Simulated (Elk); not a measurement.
## Magnetic state of NiCl2 from several starts

Wanted: the moments of NiCl2 and the energy of each order that was tried.

Main program and level: Elk 11.2.3 (patched build); PBE with U = 6.00 eV on Ni d; all-electron APW+lo, Dirac cores, scalar-relativistic bands.

The database entry behind the starting cell differs from later determinations by our own check (an axis about 1.8 % long against later determinations), so it need not match the best structure at ambient conditions.

## (1) Set-up

The structure is trigonal, space group R-3m (No. 166). The conventional cell has a = 3.543 Å, b = 3.543 Å, c = 17.335 Å, α = 90.00°, β = 90.00°, γ = 120.00°. Nearest to Ni lie 6 Cl at 2.50 Å. Nearest to Cl lie 3 Ni at 2.50 Å. Farther neighbours and most contacts between anions are not listed.

As a file:

```cif
data_structure
_symmetry_space_group_name_H-M 'R-3m:H'
_symmetry_Int_Tables_number 166
_cell_length_a 3.5430
_cell_length_b 3.5430
_cell_length_c 17.3350
_cell_angle_alpha 90.000
_cell_angle_beta 90.000
_cell_angle_gamma 120.000
_cell_volume 188.45
loop_
_atom_site_label
_atom_site_type_symbol
_atom_site_symmetry_multiplicity
_atom_site_Wyckoff_symbol
_atom_site_fract_x
_atom_site_fract_y
_atom_site_fract_z
_atom_site_occupancy
Ni1 Ni 3 a 0.00000 0.00000 0.00000 1
Cl1 Cl 6 c 0.33333 0.66667 0.91667 1
```

## (2) Start 1: ferro +

Parallel moments need no larger cell; this start tests for a ferromagnetic state only. A Hubbard U of customary size acts on the open shell; it was not fitted to this crystal.

The last three numbers of an atom's line are a seed field in its sphere. It points against the wanted moment and shrinks by the factor reducebf each loop.

Input file elk.in:

```
tasks
  0
  33
  73

xctype
  20

rgkmax
  7.0

nempty
  8

swidth
  0.001837

reducebf
  0.6

epsengy
  1e-05

maxscl
  100

lmaxi
  3

lmaxo
  10

lmaxapw
  10

spinpol
  .true.

sppath
  './'

avec
  3.34764982977 1.93276653043 10.91946745673
  -3.34764982977 1.93276653043 10.91946745673
  0.00000000000 -3.86553306067 10.91946745673

atoms
  2
  'Ni.in'
  1
  0.0000000000 0.0000000000 0.0000000000   0.000000 0.000000 -0.200000
  'Cl.in'
  2
  0.2500000000 0.2500000000 0.2500000000   0.000000 0.000000 0.000000
  0.7500000000 0.7500000000 0.7500000000   0.000000 0.000000 0.000000

ngridk
  8 8 8

dft+u
  1 1
  1 2 0.220496 0.000000

plot3d
  0 0 0
  1 0 0
  0 1 0
  0 0 1
  31 31 31
```

Started as:

```
$ OMP_NUM_THREADS=4 elk
```

Numbers of over 12 decimals in the logs are rounded to 6 here.

Log:

```text
Warning(init1): few empty states an atom for a second variation :    8.000000000
 they are its basis, with spin, DFT+U, afieldc (12 by default), in Hartree-Fock and RDMFT; 30 and more for pressures
Warning(gndstate): core states of species 1 leak from the muffin-tin :   0.2610730941E-03

--- INFO.OUT ---
┌─────────────────────────┐
│ Elk code version 11.2.3 │
└─────────────────────────┘

All units are atomic (Hartree, Bohr, etc.)

┌─────────────────────────────────────────────────┐
│ Ground-state run starting from atomic densities │
└─────────────────────────────────────────────────┘

Lattice vectors :
   3.347649830       1.932766530       10.91946746
  -3.347649830       1.932766530       10.91946746
   0.000000000      -3.865533061       10.91946746

Reciprocal lattice vectors :
  0.9384472132      0.5418127512      0.1918037771
 -0.9384472132      0.5418127512      0.1918037771
  0.2165787591E-16  -1.083625502      0.1918037771

Unit cell volume      :    423.9085037
Brillouin zone volume :   0.5851503597

Muffin-tin inner radius fraction :   0.1000000000E-01

Nuclei treated as point charges

Species : 1 (Ni)
 parameters loaded from : Ni.in
 name : nickel
 nuclear charge    :   -28.00000000
 electronic charge :    28.00000000
 atomic mass :    106991.5231
 muffin-tin radius :    2.400000000
 number of radial points in muffin-tin :    993
 inner part over the whole radius :   0.9944305101E-02
 number on inner part of muffin-tin    :    701
 approximate nuclear radius :   0.7325707712E-04
 number of mesh points to nuclear radius :    335
 atomic positions (lattice), magnetic fields (Cartesian) :
  1 :   0.00000000  0.00000000  0.00000000    0.00000000  0.00000000 -0.20000000

Species : 2 (Cl)
 parameters loaded from : Cl.in
 name : chlorine
 nuclear charge    :   -17.00000000
 electronic charge :    17.00000000
 atomic mass :    64626.86550
 muffin-tin radius :    2.200000000
 number of radial points in muffin-tin :    793
 inner part over the whole radius :   0.9992010025E-02
 number on inner part of muffin-tin    :    555
 approximate nuclear radius :   0.6305718926E-04
 number of mesh points to nuclear radius :    253
 atomic positions (lattice), magnetic fields (Cartesian) :
  1 :   0.25000000  0.25000000  0.25000000    0.00000000  0.00000000  0.00000000
  2 :  -0.25000000 -0.25000000 -0.25000000    0.00000000  0.00000000  0.00000000

Total number of atoms per unit cell :    3
Total muffin-tin volume :    147.1103120
 ratio of muffin-tin to unit cell volume :   0.3470331703

Spin treatment :
 spin-polarised
 global magnetic field (Cartesian) :    0.000000000       0.000000000       0.000000000
 collinear magnetisation in z-direction

Number of Bravais lattice symmetries :   12
Number of crystal symmetries         :   12
Crystal has inversion symmetry
Real symmetric eigensolver will be used

k-point grid :      8     8     8
k-point offset :    0.000000000       0.000000000       0.000000000
k-point set is reduced with full crystal symmetry group
Total number of k-points :       65

Muffin-tin radius times maximum |G+k| :    7.000000000
 using average radius
Maximum |G+k| for APW functions       :    3.088235294
Maximum (1/2)|G+k|²                   :    4.768598616
Maximum |G| for potential and density :    12.00000000
Constant for pseudocharge density :    7
 order of it for each species :   14  14
 order of it for pair densities of each species (exact exchange by exxq0 0: 18) :   11   9
Radial integration step length :    1

G-vector grid sizes :     45    45    45
Number of G-vectors :    12365

Maximum angular momentum used for
 APW functions            :   10
 outer part of muffin-tin :   10
 inner part of muffin-tin :    3

Total nuclear charge    :   -62.00000000
Total core charge       :    32.00000000
Total valence charge    :    30.00000000
Total excess charge     :    0.000000000
Total electronic charge :    62.00000000

Effective Wigner radius, rₛ :    1.177417835

Number of empty states         :     24
Total number of valence states :     80
Total number of core states    :     32

Third-order local-orbitals added for an l without core states : T
Total number of local-orbitals :     32

Exchange-correlation functional :     20     0     0
 Perdew-Burke-Ernzerhof, Phys. Rev. Lett. 77, 3865 (1996)
 gradient requirement :    1
 generalised gradient approximation (GGA)

DFT+U calculation
 fully localised limit (FLL)
 see Phys. Rev. B 52, R5467 (1995)
 species : 1 (Ni), l = 2, U =   0.22049600, J =   0.00000000

Smearing type :    3
 Fermi-Dirac
Smearing width :   0.1837000000E-02
Effective electronic temperature (K) :    580.0787206

Mixing type :    3
 Broyden mixing, J. Phys. A: Math. Gen. 17, L317 (1984)

Kohn-Sham potential initialised from atomic data

┌──────────────────────────────┐
│ Self-consistent loop started │
└──────────────────────────────┘

┌─────────────────┐
│ Loop number : 1 │
└─────────────────┘

Energies :
 Fermi                       :    -0.40344292179632E-01
 sum of occupied eigenvalues :     -1409.2219318704
 electron kinetic            :      2473.8765307874
 core electron kinetic       :      2276.5036351473
 Coulomb                     :     -4798.2470846892
 Coulomb potential           :     -3717.1889466318
 nuclear-nuclear             :     -326.03291825165
 electron-nuclear            :     -5235.5599084235
 Hartree                     :      763.34574198598
 Madelung                    :     -2939.6526113733
 xc potential                :     -165.81568929855
 xc effective B-field        :    -0.77196285136753E-01
 external B-field            :      0.000000
 exchange                    :     -117.39882928168
 correlation                 :     -2.657832
 DFT+U                       :     0.827947
 electron entropic           :    -0.41908015999879E-04
 total energy                :     -2443.5993099242
 (external B-field energy excluded from total)

Density of states at Fermi energy :    1.803181853
 (states/Hartree/unit cell)

Estimated indirect band gap :   0.1485349716E-01
 from k-point 49 to k-point 49
Estimated direct band gap   :   0.1485349716E-01
 at k-point 49

Charges :
 core                        :    32.00000000
 valence                     :    30.00000000
 interstitial                :    3.949999891
 muffin-tins (core leakage)
  species : 1 (Ni)
   atom 1                    :    26.90253426     (  0.2568656888E-03)
  species : 2 (Cl)
   atom 1                    :    15.57373292     (  0.1486624214E-04)
   atom 2                    :    15.57373292     (  0.1486624214E-04)
 total in muffin-tins        :    58.05000011
 total calculated charge     :    61.99971432
 total charge                :    62.00000000
 error                       :   0.2856772717E-03

Moments :
 interstitial                :   0.7079842043E-01
 muffin-tins
  species : 1 (Ni)
   atom 1                    :    1.530703534
  species : 2 (Cl)
   atom 1                    :   0.1992491780
   atom 2                    :   0.1992491780
 total in muffin-tins        :    1.929201890
 total moment                :    2.000000310

┌─────────────────┐
│ Loop number : 2 │
└─────────────────┘

Energies :
 Fermi                       :    -0.46133461608584E-01
 sum of occupied eigenvalues :     -1409.8871010722
 electron kinetic            :      2474.3949028929
 core electron kinetic       :      2276.8235486452
 Coulomb                     :     -4798.2367874644
 Coulomb potential           :     -3718.2664662825
 nuclear-nuclear             :     -326.03291825165
 electron-nuclear            :     -5234.4544500258
 Hartree                     :      762.25058081305
 Madelung                    :     -2939.1035543231
 xc potential                :     -165.89168691214
 xc effective B-field        :    -0.102852
 external B-field            :      0.000000
 exchange                    :     -117.41441399363
 correlation                 :     -2.654684
 DFT+U                       :     0.841474
 electron entropic           :    -0.42217139036789E-11
 total energy                :     -2443.0695081170
 (external B-field energy excluded from total)

Density of states at Fermi energy :   0.5480888601E-07
 (states/Hartree/unit cell)

Estimated indirect band gap :   0.8622859893E-01
 from k-point 65 to k-point 49
Estimated direct band gap   :   0.9055354976E-01
 at k-point 62

Charges :
 core                        :    32.00000000
 valence                     :    30.00000000
 interstitial                :    3.938571301
 muffin-tins (core leakage)
  species : 1 (Ni)
   atom 1                    :    26.77279068     (  0.2572066033E-03)
  species : 2 (Cl)
   atom 1                    :    15.64431901     (  0.1486480463E-04)
   atom 2                    :    15.64431901     (  0.1486480463E-04)
 total in muffin-tins        :    58.06142870
 total calculated charge     :    61.99971397
 total charge                :    62.00000000
 error                       :   0.2860288791E-03

Moments :
 interstitial                :   0.4962448593E-01
 muffin-tins
  species : 1 (Ni)
   atom 1                    :    1.717579043
  species : 2 (Cl)
   atom 1                    :   0.1163984132
   atom 2                    :   0.1163984132
 total in muffin-tins        :    1.950375870
 total moment                :    2.000000356

RMS change in Kohn-Sham potential (target) :    2.673267766     (  0.1000000000E-05)
Absolute change in total energy (target)   :   0.5298018072     (  0.1000000000E-04)

[... loops 3 to 24 left out ...]

┌──────────────────┐
│ Loop number : 25 │
└──────────────────┘

Energies :
 Fermi                       :     0.68376573267483E-01
 sum of occupied eigenvalues :     -1402.4030904657
 electron kinetic            :      2471.8983086462
 core electron kinetic       :      2276.1254799966
 Coulomb                     :     -4796.6208928171
 Coulomb potential           :     -3718.8212139986
 nuclear-nuclear             :     -326.03291825165
 electron-nuclear            :     -5230.5669720994
 Hartree                     :      759.97899753396
 Madelung                    :     -2937.2102858178
 xc potential                :     -155.37089304387
 xc effective B-field        :    -0.109292
 external B-field            :      0.000000
 exchange                    :     -117.29311959115
 correlation                 :     -2.652658
 DFT+U                       :     0.840674
 electron entropic           :    -0.42097958120763E-11
 total energy                :     -2443.8276874518
 (external B-field energy excluded from total)

Density of states at Fermi energy :   0.5444220424E-07
 (states/Hartree/unit cell)

Estimated indirect band gap :   0.1171275620
 from k-point 65 to k-point 17
Estimated direct band gap   :   0.1206525224
 at k-point 63

Charges :
 core                        :    32.00000000
 valence                     :    30.00000000
 interstitial                :    3.952456647
 muffin-tins (core leakage)
  species : 1 (Ni)
   atom 1                    :    26.73066116     (  0.2610730887E-03)
  species : 2 (Cl)
   atom 1                    :    15.65844110     (  0.1501546985E-04)
   atom 2                    :    15.65844110     (  0.1501546985E-04)
 total in muffin-tins        :    58.04754335
 total calculated charge     :    61.99971003
 total charge                :    62.00000000
 error                       :   0.2899665690E-03

Moments :
 interstitial                :   0.4698381303E-01
 muffin-tins
  species : 1 (Ni)
   atom 1                    :    1.747180009
  species : 2 (Cl)
   atom 1                    :   0.1029182508
   atom 2                    :   0.1029182508
 total in muffin-tins        :    1.953016510
 total moment                :    2.000000323

RMS change in Kohn-Sham potential (target) :   0.5887915832E-06 (  0.1000000000E-05)
Absolute change in total energy (target)   :   0.1050779701E-05 (  0.1000000000E-04)

Convergence targets achieved

┌──────────────────┐
│ Loop number : 26 │
└──────────────────┘

Energies :
 Fermi                       :     0.68376582129226E-01
 sum of occupied eigenvalues :     -1402.4030896348
 electron kinetic            :      2471.8983071195
 core electron kinetic       :      2276.1254795159
 Coulomb                     :     -4796.6208921376
 Coulomb potential           :     -3718.8212147146
 nuclear-nuclear             :     -326.03291825165
 electron-nuclear            :     -5230.5669700651
 Hartree                     :      759.97899617907
 Madelung                    :     -2937.2102847804
 xc potential                :     -155.37089005986
 xc effective B-field        :    -0.109292
 external B-field            :      0.000000
 exchange                    :     -117.29311954109
 correlation                 :     -2.652658
 DFT+U                       :     0.840674
 electron entropic           :    -0.42097922126867E-11
 total energy                :     -2443.8276882539
 (external B-field energy excluded from total)

Density of states at Fermi energy :   0.5444216283E-07
 (states/Hartree/unit cell)

Estimated indirect band gap :   0.1171275715
 from k-point 65 to k-point 17
Estimated direct band gap   :   0.1206523672
 at k-point 63

Charges :
 core                        :    32.00000000
 valence                     :    30.00000000
 interstitial                :    3.952456612
 muffin-tins (core leakage)
  species : 1 (Ni)
   atom 1                    :    26.73066113     (  0.2610730941E-03)
  species : 2 (Cl)
   atom 1                    :    15.65844113     (  0.1501547002E-04)
   atom 2                    :    15.65844113     (  0.1501547002E-04)
 total in muffin-tins        :    58.04754339
 total calculated charge     :    61.99971003
 total charge                :    62.00000000
 error                       :   0.2899665803E-03

Moments :
 interstitial                :   0.4698372185E-01
 muffin-tins
  species : 1 (Ni)
   atom 1                    :    1.747179854
  species : 2 (Cl)
   atom 1                    :   0.1029183739
   atom 2                    :   0.1029183739
 total in muffin-tins        :    1.953016601
 total moment                :    2.000000323

┌──────────────────────────────┐
│ Self-consistent loop stopped │
└──────────────────────────────┘

Warning : core states of species 1 leak from the muffin-tin :   0.2610730941E-03

Wrote STATE.OUT
```

Elapsed: 7.2 min, on 4 threads of Arm Neoverse V1, shared host; peak memory 0.46 GiB; 28 min of CPU time.

Spin moment in the muffin-tin sphere by atom:

```csv
atom,spin moment in the muffin-tin sphere (μB)
Ni1,1.75
Cl2,0.10
Cl3,0.10
```

This step gave:

* density of states at the Fermi level: 2.00e-9 states/eV/cell
* moment between the spheres: 0.04698 μB
* magnetization: 2 μB
* final state: ferromagnetic

After 26 cycles the largest moment stands at 1.75 μB.

(Part 1 of 2 ends here.)

[Logs and program files are shortened in this print: banners, set-up blocks, solver, clock and traceback lines can be left out without a mark of their own.]

[Logs are printed without paths, hosts, clocks, repeated set-up lines and the standing remarks that a program may print on its own settings, such as how far it seeks lower states.]

[Hosts, paths, dates, database ids (printed as entryN), source tags and the programs' standing remarks are cut or masked in the printed files.]

[Where a cell is said to come from a database of computed structures, the database is the Materials Project.]
